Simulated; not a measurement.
# The unslipped end of a generalised stacking fault on (110) of BePd (80 atoms): cheaper and dearer calculations compared

One fixed geometry of the unslipped end of a generalised stacking fault on (110) of BePd (80 atoms) is solved on a ladder of settings. A setting counts as converged where the r.m.s. difference of forces stays under 1 % of the r.m.s. force.

Calculated with an electronic-structure code; Kohn-Sham DFT, PBE, PAW (set soft_2), plane waves.

## Step 1: Starting point

The cell holds 80 atoms: 40 Be and 40 Pd. Cell: a = 5.626 Å, b = 7.956 Å, c = 19.891 Å, α = 90.0°, β = 90.0°, γ = 90.0°. It derives from BePd (CsCl-type). CsCl-type BePd (a = 2.813 Å), cell with z along [110], 2 x 2 x 5 periods; the third cell vector is tilted by 0.000 of [001] and lengthened by 0 Å, so the stacking has no slip; displaced by a Gaussian of 0.01 Å.

Limits known from the start: The cell is under 6 Å thick along one periodic direction, so every atom has periodic images of itself close by, which move with it. The host structure and its lattice constant were typed by rule, without a check against the phase diagram.

## Step 2: Plane-wave single point

The first run fixes the reference, at a cutoff of 420 eV.

input.yaml

```yaml
crystal:
  lattice:
    - [5.626, 0.0, 0.0]
    - [0.0, 7.95637, 0.0]
    - [0.0, 0.0, 19.89091]
  atoms:
    - { symbol: Be, position: [0.00196, 0.00027, 0.99902] }
    - { symbol: Pd, position: [0.25013, 0.99952, 0.09869] }
    - { symbol: Be, position: [0.49895, 0.99772, 0.00056] }
    - { symbol: Pd, position: [0.74942, 0.99882, 0.0999] }
    - { symbol: Be, position: [0.99714, 0.50274, 0.99906] }
    - { symbol: Pd, position: [0.24911, 0.5016, 0.099] }
    - { symbol: Be, position: [0.50149, 0.4996, 0.99955] }
    - { symbol: Pd, position: [0.74995, 0.50184, 0.09976] }
    - { symbol: Be, position: [0.99564, 0.24887, 0.09917] }
    - { symbol: Pd, position: [0.2482, 0.24839, 0.19966] }
    - { symbol: Be, position: [0.49804, 0.24766, 0.10009] }
    - { symbol: Pd, position: [0.74939, 0.25202, 0.19958] }
    - { symbol: Be, position: [0.00042, 0.99955, 0.19892] }
    - { symbol: Pd, position: [0.24874, 0.00195, 0.29996] }
    - { symbol: Be, position: [0.49787, 0.99874, 0.19967] }
    - { symbol: Pd, position: [0.74944, 0.99863, 0.29885] }
    - { symbol: Be, position: [0.00032, 0.75026, 0.09987] }
    - { symbol: Pd, position: [0.25074, 0.74929, 0.19993] }
    - { symbol: Be, position: [0.49956, 0.74924, 0.0994] }
    - { symbol: Pd, position: [0.75001, 0.74921, 0.19987] }
    - { symbol: Be, position: [0.00093, 0.49986, 0.19955] }
    - { symbol: Pd, position: [0.24748, 0.50009, 0.29973] }
    - { symbol: Be, position: [0.50101, 0.4995, 0.19923] }
    - { symbol: Pd, position: [0.74759, 0.49756, 0.2991] }
    - { symbol: Be, position: [0.00018, 0.2509, 0.29945] }
    - { symbol: Pd, position: [0.25023, 0.25171, 0.39936] }
    - { symbol: Be, position: [0.49997, 0.24974, 0.30036] }
    - { symbol: Pd, position: [0.75193, 0.25026, 0.3997] }
    - { symbol: Be, position: [0.00057, 0.99953, 0.39973] }
    - { symbol: Pd, position: [0.25058, 0.99969, 0.49944] }
    - { symbol: Be, position: [0.50141, 0.9998, 0.40005] }
    - { symbol: Pd, position: [0.74817, 0.99948, 0.49976] }
    - { symbol: Be, position: [0.99864, 0.74866, 0.29972] }
    - { symbol: Pd, position: [0.25283, 0.75219, 0.39898] }
    - { symbol: Be, position: [0.50372, 0.75156, 0.29976] }
    - { symbol: Pd, position: [0.75246, 0.74824, 0.39979] }
    - { symbol: Be, position: [0.99955, 0.50156, 0.39921] }
    - { symbol: Pd, position: [0.24874, 0.49955, 0.49931] }
    - { symbol: Be, position: [0.50261, 0.49991, 0.3998] }
    - { symbol: Pd, position: [0.74853, 0.50109, 0.49894] }
    - { symbol: Be, position: [0.00084, 0.24976, 0.49933] }
    - { symbol: Pd, position: [0.24948, 0.24995, 0.59953] }
    - { symbol: Be, position: [0.49626, 0.24911, 0.50015] }
    - { symbol: Pd, position: [0.74967, 0.25142, 0.59941] }
    - { symbol: Be, position: [0.00026, 0.00021, 0.59872] }
    - { symbol: Pd, position: [0.24998, 0.99969, 0.69931] }
    - { symbol: Be, position: [0.49954, 0.00073, 0.59911] }
    - { symbol: Pd, position: [0.74996, 0.00035, 0.70007] }
    - { symbol: Be, position: [0.00071, 0.75073, 0.49963] }
    - { symbol: Pd, position: [0.25026, 0.7509, 0.59949] }
    - { symbol: Be, position: [0.50074, 0.74847, 0.50024] }
    - { symbol: Pd, position: [0.74849, 0.75183, 0.59888] }
    - { symbol: Be, position: [0.99825, 0.49939, 0.59911] }
    - { symbol: Pd, position: [0.25037, 0.49957, 0.69905] }
    - { symbol: Be, position: [0.49863, 0.50152, 0.59953] }
    - { symbol: Pd, position: [0.75186, 0.50098, 0.69956] }
    - { symbol: Be, position: [0.00122, 0.25053, 0.70023] }
    - { symbol: Pd, position: [0.24997, 0.25085, 0.7988] }
    - { symbol: Be, position: [0.49995, 0.25239, 0.69968] }
    - { symbol: Pd, position: [0.75152, 0.24951, 0.80003] }
    - { symbol: Be, position: [0.99897, 0.00168, 0.79928] }
    - { symbol: Pd, position: [0.25094, 0.00013, 0.89897] }
    - { symbol: Be, position: [0.49757, 0.99838, 0.79997] }
    - { symbol: Pd, position: [0.74596, 0.99848, 0.89981] }
    - { symbol: Be, position: [0.00146, 0.7493, 0.6999] }
    - { symbol: Pd, position: [0.25022, 0.75012, 0.79935] }
    - { symbol: Be, position: [0.50055, 0.74919, 0.69851] }
    - { symbol: Pd, position: [0.7494, 0.7481, 0.79856] }
    - { symbol: Be, position: [0.00188, 0.49942, 0.79875] }
    - { symbol: Pd, position: [0.25161, 0.49958, 0.89919] }
    - { symbol: Be, position: [0.49731, 0.49778, 0.79971] }
    - { symbol: Pd, position: [0.7484, 0.50029, 0.89926] }
    - { symbol: Be, position: [0.9982, 0.24973, 0.89988] }
    - { symbol: Pd, position: [0.24863, 0.2494, 0.99905] }
    - { symbol: Be, position: [0.50038, 0.24971, 0.89931] }
    - { symbol: Pd, position: [0.751, 0.24969, 0.99952] }
    - { symbol: Be, position: [0.00046, 0.75024, 0.89841] }
    - { symbol: Pd, position: [0.25094, 0.75022, 0.0001] }
    - { symbol: Be, position: [0.50322, 0.75146, 0.89852] }
    - { symbol: Pd, position: [0.74854, 0.74853, 0.99856] }
kpoints:
  mp_grid: { grid: [4, 3, 1] }
hamiltonian:
  xc: pbe
scf:
  occupations: { method: methfessel_paxton, width: 0.15 }
output:
  forces: true
  stress: true
  populations: true
  dos:
    method: { smearing: { sigma: 0.1 } }
    de: 0.1
    projected: { site_lists: { Be: [Be], Pd: [Pd] } }
  eigenvalues: true
  write_density: true
  write_potential: true
  volumetric_format: npy
```

Run with:

```bash
dft run input.yaml --threads 4 --pin off --max-ram 8192MiB --backend cpu --events-out ev --progress --plain --runs-dir out
```

Numbers of over 12 decimals in the logs are rounded to 6 here.

What it wrote:

```text
Engine: dft, x86_64-unknown-linux-gnu
Pseudopotentials: kind: paw
Pseudopotential: Be, paw, valence charge 2, recommended cutoff 420 eV (normal), Be.paw
Pseudopotential: Pd, paw, valence charge 18, recommended cutoff 420 eV (normal), Pd.paw
[... 5 lines on functional and potentials left out ...]
Crystal: 80 atoms, lattice volume = 890.368 Å³
Basis set: ecut = 420 eV, 17423 PW (Γ), exchange–correlation on 80×108×270 points (8 copies of the dense FFT grid, shifted against one another)
Bands: 480, of which v1, the nominal top of the filled ones, is band 400 counted from 1 (399 counted from 0)
Symmetry: 1 space group operations
Space group: P1 (ITA 1), of the structure as read, at distance tolerance 9.6e-5 Å
k-points: 7 of 12 (time reversal used)
[... 5 lines on functional and potentials left out ...]
Initial density: superposition of atomic densities (neutral atoms: chi_scale 0, normalization atom), corrected by the library's trained network
Initial wavefunctions: pseudopotential atomic-orbital guess
Functional: x = pbe(κ = 0.804, μ = 0.219515), c = pbe(β = 0.066725)
SCF iter   1: F=—  HF=-282670.691736 eV  |F-HF|=—  |Δ(HF+E_count)|=         —  Δρ=3.30e-3  dr2=6.25e-2  ethr=1.77e-3  ⟨swp⟩=4.9  Hψ=11943  notcnv=0  defer=116
preconditioner: auto → Kerker (q_TF=auto, 2.680 Å⁻¹)  [metal: Δε(μ)=0.024 eV  Ē_g=8.076 eV  σ=0.150 eV  W_gap=0.14  n_scr=282 (ndim 8)  ℏωp=27.3 eV  f_vac=0.000  D(μ)=44.28/eV (n_scr^D=408)]
SCF iter   2: F=—  HF=-282670.684286 eV  |F-HF|=—  |Δ(HF+E_count)|=   7.45e-3  S|Δr|=    0.00e0  Δρ=1.66e-3  dr2=1.82e-2  ethr=7.81e-6  ⟨swp⟩=2.1  Hψ=5259  notcnv=0  defer=117
SCF iter   3: F=—  HF=-282670.681026 eV  |F-HF|=—  |Δ(HF+E_count)|=   3.26e-3  S|Δr|=    0.00e0  Δρ=2.53e-4  dr2=4.10e-4  ethr=2.28e-6  ⟨swp⟩=2.0  Hψ=4580  notcnv=0  defer=117
SCF iter   4: F=—  HF=-282670.681020 eV  |F-HF|=—  |Δ(HF+E_count)|=   5.52e-6  S|Δr|=    0.00e0  Δρ=5.65e-5  dr2=2.91e-5  ethr=5.13e-8  ⟨swp⟩=2.4  Hψ=4459  notcnv=0  defer=117
SCF iter   5: F=—  HF=-282670.681354 eV  |F-HF|=—  |Δ(HF+E_count)|=   3.34e-4  S|Δr|=    0.00e0  Δρ=1.41e-5  dr2=2.11e-6  ethr=3.63e-9  ⟨swp⟩=2.0  Hψ=4614  notcnv=0  defer=117
SCF iter   6: F=—  HF=-282670.681354 eV  |F-HF|=—  |Δ(HF+E_count)|=   1.35e-7  S|Δr|=    0.00e0  Δρ=4.41e-6  dr2=1.62e-7  ethr=2.63e-10  ⟨swp⟩=2.0  Hψ=4492  notcnv=0  defer=117
SCF iter   7: F=-282670.681354 eV  HF=-282670.681354 eV  |F-HF|=2.79e-8  |Δ(HF+E_count)|=   1.85e-8  S|Δr|=    0.00e0  Δρ=1.14e-6  dr2=3.18e-8  ethr=1.25e-11  ⟨swp⟩=15.6  Hψ=24772  notcnv=0
SCF 1 converged in 7 iterations: F = -282670.681354 eV  dr2 = 3.18e-8
  greatest PAW one-centre occupation: 0.999 electrons in one spin orbital (limit 2), on the Pd atom at site 51 (counted from 0), in its partial waves of l = 0
SCF converged after 7 iterations
Stability not checked: this state was not tested for a lower state beside it, because cold or Methfessel-Paxton smearing, or corrected tetrahedra, fill the levels in a way that the test cannot read (fill_not_monotonic; see scf.lower_state_search)
Free energy (F): -282670.681354 eV
Harris-Foulkes:  -282670.681354 eV  (|F-HF|=2.79e-8)
Internal energy: -282670.619552 eV  (E = F + TS)
E sigma→0 (E₀):  -282670.665903 eV
Entropy (-TS):   -0.061802 eV (-0.773 meV/atom)
Fermi energy:    16.939288 eV
--- Per-component energies (eV) ---
  E_band       = -7599.563530
  E_kinetic    = 21369.983376
  E_local      = -88204.456815  (includes V_loc(G=0)·N_el)
  E_nonlocal   = 8792.279070
  E_hartree    = 36500.362414
  E_xc         = -7577.580710
  E_vxc        = -9353.690295  (∫ρ·V_xc dr)
  E_paw        = -152366.496826  (= ΣΔE_a)
  E_vpaw       = -13204.395964  (= ΣTr[D̂ρ^β])
  E_aug_tail   = 0.009394  (compensation charges beyond the density's cutoff)
  E_ewald      = -101184.719455
  E_smearing   = -0.061802  (= −TS)
  E_closure    = 0.000000  (closes the sum)
  Σ components = -282670.681354   (vs F -282670.681354, Δ=0.00e0)
--- Forces (eV/Å), atoms counted from 1 ---
  atom   1  Be    -0.07914569    -0.04542104     0.01680239
  atom   2  Pd    -0.06043805     0.02774725     0.18339959
  atom   3  Be     0.02506623     0.10923913    -0.10638417
  atom   4  Pd     0.02238941     0.00112154    -0.05231448
  atom   5  Be     0.07144882    -0.11828815     0.00823315
  atom   6  Pd     0.03003274    -0.24053612     0.08184636
  atom   7  Be    -0.04134284    -0.02566561    -0.00730349
  atom   8  Pd    -0.03761016    -0.14714666    -0.07277075
  atom   9  Be     0.11455209     0.04494669     0.03947902
  atom  10  Pd     0.06873878     0.10805982    -0.10112357
  atom  11  Be     0.03519787     0.11010095    -0.05970035
  atom  12  Pd    -0.04283804    -0.19384357    -0.05763185
  atom  13  Be    -0.00751876    -0.00341570     0.04924413
  atom  14  Pd     0.03741675    -0.10721692    -0.05937385
[...]
atom  79  Be    -0.12714725    -0.08068951     0.05397141
  atom  80  Pd     0.14827400     0.12212819     0.14123273
  max |Σ_I F_I| component: 1.21e-5 eV/Å
--- Stress (GPa, compression-positive) ---
        5.072202       0.005011      -0.002045
        0.005011       2.131341       0.002936
       -0.002045       0.002936       1.702019
  P = ⅓ Tr σ = 2.9685 GPa (29.685 kbar)
--- Band table (eV; the first three rows and the last of 7) ---
  k-point 0: bands = ["-68.5145", "-68.5113", "-68.5106", "-68.5059", [... 464 levels ...], "23.1716", "23.1883", "23.2360", "23.2388", "23.2515", "23.2582", "23.6109", "23.6178", "23.6214", "23.6236", "23.6307", "23.6802"]
[...]
--- Löwdin populations: 80 sites ---
  site symbol       q [e]
     0     Be      1.3905
     1     Pd     17.6040
     2     Be      1.3917
[...]
79     Pd     17.6033
  spilling = 0.050255 (of n_electrons = 800.000000)
```

The job ended after 2 min (4 threads of Intel Xeon Platinum 8488C (Sapphire Rapids), shared host; peak memory 4.9 GiB).

The program notes that it cut back its work space to fit the memory limit.

Numbers from this run:

| Item | Value |
| --- | --- |
| free energy | -282670.6814 eV |
| free energy per atom | -3533.3835 eV/atom |
| SCF cycles | 7 |
| pressure | 2.969 GPa |
| r.m.s. force component | 0.0761 eV/Å |
| longest force | 0.2838 eV/Å |
| Fermi energy | 16.94 eV |
| levels partly filled by over 2 per cent | 43 |
| spilling of the projection | 0.05026 |

The r.m.s. force component of 0.076 eV/Å and the pressure of 3.0 GPa set the scale for the differences below.

## Step 3: Support functions low

With localised support functions most steps grow linearly with size, though the diagonalisation grows faster unless the density matrix is cut; this run measures error and cost at this size. The level low gives here a grid of 30×48×96 points and a radius of 3.51 Å.

This step: Kohn-Sham DFT, PBE, PAW (set soft_2), localised support functions (low).

input.yaml, the sections that differ from step 2:

```yaml
scf:
  occupations: { method: methfessel_paxton, width: 0.15 }
  eigensolver: { kind: { support_functions: { accuracy: low } } }
  mixing: { beta: 0.4 }
  max_iter: 150
output:
  forces: true
  stress: true
# crystal, kpoints, hamiltonian: as in step 2
```

What it wrote:

```text
Warning: scf.eigensolver.kind.support_functions: disabling space-group detection — the functions' gradient is summed over unrotated k-points, so no spatial operation reduces the k-mesh or symmetrises the density; time reversal is kept, so that k and −k are solved as one point where they differ and the mesh holds both, and exact exchange and, on two spinor components, a DFT+U term hold to it where the run has them: [...]
settings of this run that can trade accuracy for cost: scf.eigensolver.kind.support_functions; scf.eigensolver.kind.support_functions.accuracy: low [...]
[...]
Crystal: 80 atoms, lattice volume = 890.368 Å³
Basis set: ecut = 420 eV, 17423 PW (Γ), exchange–correlation on 80×120×270 points (8 copies of the dense FFT grid, shifted against one another)
Bands: 480, of which v1, the nominal top of the filled ones, is band 400 counted from 1 (399 counted from 0)
Symmetry: 1 space group operations
k-points: 7 of 12 (time reversal used)
[...]
Eigensolver: Support functions (low, 30×48×96 points, laid for a spacing of at most 0.220337 Å, radius 3.505218 Å, 1 species' potentials softened for the grid, 2 wholly corrected for its errors in the mean over positions, 2 with the egg-box correction, energy correction by stochastic trace)
[...]
SCF iter   1: F=—  HF=-282760.032140 eV  |F-HF|=—  |Δ(HF+E_count)|=         —  Δρ=2.21e-1  dr2=5.75e2  ethr=1.00e-1
[...]
SCF iter  13: F=—  HF=-282670.682545 eV  |F-HF|=—  |Δ(HF+E_count)|=   1.12e-2  S|Δr|=    0.00e0  Δρ=5.91e-6  dr2=2.72e-7  ethr=7.16e-11  κ⁻¹=4.9e-7(r=7)
SCF iter  14: F=-282670.691934 eV  HF=-282670.691934 eV  |F-HF|=2.51e-8  |Δ(HF+E_count)|=   9.39e-3  S|Δr|=    0.00e0  Δρ=3.77e-6  dr2=9.68e-8  ethr=3.40e-11
SCF 1 converged in 14 iterations: F = -282670.810639 eV  dr2 = 9.68e-8
[...]
SCF converged after 14 iterations
[...]
Free energy (F): -282670.810639 eV
[...]
Internal energy: -282670.749280 eV  (E = F + TS)
E sigma→0 (E₀):  -282670.795300 eV
Entropy (-TS):   -0.061359 eV (-0.767 meV/atom)
Fermi energy:    16.938903 eV
[...]
Σ components = -282670.810639   (vs F -282670.810639, Δ=0.00e0)
--- Forces (eV/Å), atoms counted from 1 ---
  atom   1  Be    -0.07953014    -0.04582081     0.01687513
  atom   2  Pd    -0.06064211     0.02657706     0.18247394
  atom   3  Be     0.02473087     0.10881519    -0.10657358
  atom   4  Pd     0.02413978    -0.00033897    -0.05115085
[...]
atom  80  Pd     0.14919635     0.12180817     0.14059610
  max |Σ_I F_I| component: 1.74e-2 eV/Å
--- Stress (GPa, compression-positive) ---
        5.103505       0.004787      -0.002558
        0.004787       2.158432       0.001868
       -0.002558       0.001868       1.716498
  P = ⅓ Tr σ = 2.9928 GPa (29.928 kbar)
--- Band table (eV; the first three rows and the last of 7) ---
[...]
guard bands above this table: 62 of the run's 480 bands (output.publish_guard_bands: true publishes all)
[...]
```

The job ended after 2.5 min (4 threads; peak memory 2.9 GiB).

The program notes that the band table was not solved further than the SCF left it and it switched symmetry off.

Keys that differ from the reference: support_functions.accuracy = "low", scf.max_iter = 150 and scf.mixing.beta = 0.4.

Forces differ from the reference by 0.52 meV/Å r.m.s., 0.68 % of their size, within a tolerance of 1 %; the energy by -1.6 meV/atom and the pressure by +0.024 GPa.

## Step 4: Cutoff 300 eV

A lower cutoff means fewer plane waves; the question is what that does to the forces. It goes from 420 to 300 eV.

This step: Kohn-Sham DFT, PBE, PAW (set soft_2), plane waves.

input.yaml, the sections that differ from step 3:

```yaml
scf:
  occupations: { method: methfessel_paxton, width: 0.15 }
output:
  forces: true
  stress: true
  populations: intrinsic
  dos:
    method: { smearing: { sigma: 0.15 } }
    de: 0.1
    projected: { site_lists: { Be: [Be], Pd: [Pd] } }
  eigenvalues: true
basis:
  ecutwfc: "300 eV"
# crystal, kpoints, hamiltonian: as in step 3
```

What it wrote:

```text
Warning: basis.ecutwfc = 300 eV is below the records' recommended 420 eV, and the density's cutoff is lower with it unless basis.ecutrho_ratio is high enough to keep the records' density cutoff: compare with a run at a higher cutoff
[...]
Crystal: 80 atoms, lattice volume = 890.368 Å³
Basis set: ecut = 300 eV, 10493 PW (Γ), exchange–correlation on 64×90×240 points (8 copies of the dense FFT grid, shifted against one another)
Bands: 480, of which v1, the nominal top of the filled ones, is band 400 counted from 1 (399 counted from 0)
Symmetry: 1 space group operations
[...]
k-points: 7 of 12 (time reversal used)
[...]
SCF iter   1: F=—  HF=-282662.726498 eV  |F-HF|=—  |Δ(HF+E_count)|=         —  Δρ=1.02e-2  dr2=4.06e-1  ethr=1.77e-3  ⟨swp⟩=5.0  Hψ=12056  notcnv=0  defer=68
[...]
SCF iter   7: F=-282662.637547 eV  HF=-282662.637547 eV  |F-HF|=3.90e-8  |Δ(HF+E_count)|=   6.45e-8  S|Δr|=    0.00e0  Δρ=1.52e-6  dr2=4.40e-8  ethr=1.25e-11  ⟨swp⟩=11.1  Hψ=15224  notcnv=0
SCF 1 converged in 7 iterations: F = -282662.637547 eV  dr2 = 4.40e-8
[...]
SCF converged after 7 iterations
[...]
Free energy (F): -282662.637547 eV
[...]
Internal energy: -282662.574987 eV  (E = F + TS)
E sigma→0 (E₀):  -282662.621907 eV
Entropy (-TS):   -0.062560 eV (-0.782 meV/atom)
Fermi energy:    16.926590 eV
[...]
--- Forces (eV/Å), atoms counted from 1 ---
  atom   1  Be    -0.08217388    -0.04735796     0.01702406
  atom   2  Pd    -0.06227929     0.02717880     0.18694504
  atom   3  Be     0.02628780     0.11238517    -0.10944598
  atom   4  Pd     0.02309757    -0.00149845    -0.05329329
  atom   5  Be     0.07390652    -0.12173371     0.00823957
  atom   6  Pd     0.03025447    -0.24541001     0.08332801
  atom   7  Be    -0.04291669    -0.02680455    -0.00742771
  atom   8  Pd    -0.03853643    -0.14799416    -0.07375319
  atom   9  Be     0.11810349     0.04669318     0.04057406
  atom  10  Pd     0.06988025     0.11113980    -0.10119171
  atom  11  Be     0.03634664     0.11394471    -0.06176252
  atom  12  Pd    -0.04393060    -0.19877606    -0.05775672
  atom  13  Be    -0.00780241    -0.00362383     0.05033070
  atom  14  Pd     0.03665755    -0.10946344    -0.05941015
[...]
atom  79  Be    -0.13154631    -0.08334399     0.05542304
  atom  80  Pd     0.15107295     0.12515545     0.14535625
  max |Σ_I F_I| component: 4.21e-5 eV/Å
--- Stress (GPa, compression-positive) ---
        5.056878       0.004940      -0.002115
        0.004940       2.054674       0.003223
       -0.002115       0.003223       1.735593
  P = ⅓ Tr σ = 2.9490 GPa (29.490 kbar)
--- Band table (eV; the first three rows and the last of 7) ---
[...]
--- intrinsic populations: 80 sites ---
  site symbol       q [e]
     0     Be      1.0776
     1     Pd     18.9030
     2     Be      1.0814
[...]
79     Pd     18.9220
  spilling = 0.001042 (of n_electrons = 800.000000)
```

It took 77 s on 4 threads; peak memory 5 GiB; 5.1 min of CPU time.

The program notes that the cutoff lies under the one recommended for these potentials.

Forces differ from the reference by 2.0 meV/Å r.m.s., 2.6 % of their size, over a tolerance of 1 %; the energy by +101 meV/atom. The setting is coarser than the default on purpose.

(Continued in part 2 of 3.)

[Logs are printed without paths, hosts, clocks, repeated set-up lines and the standing remarks that a program may print on its own settings, such as how far it seeks lower states.]

[Hosts, paths, dates, database ids (printed as entryN), source tags and the programs' standing remarks are cut or masked in the printed files.]
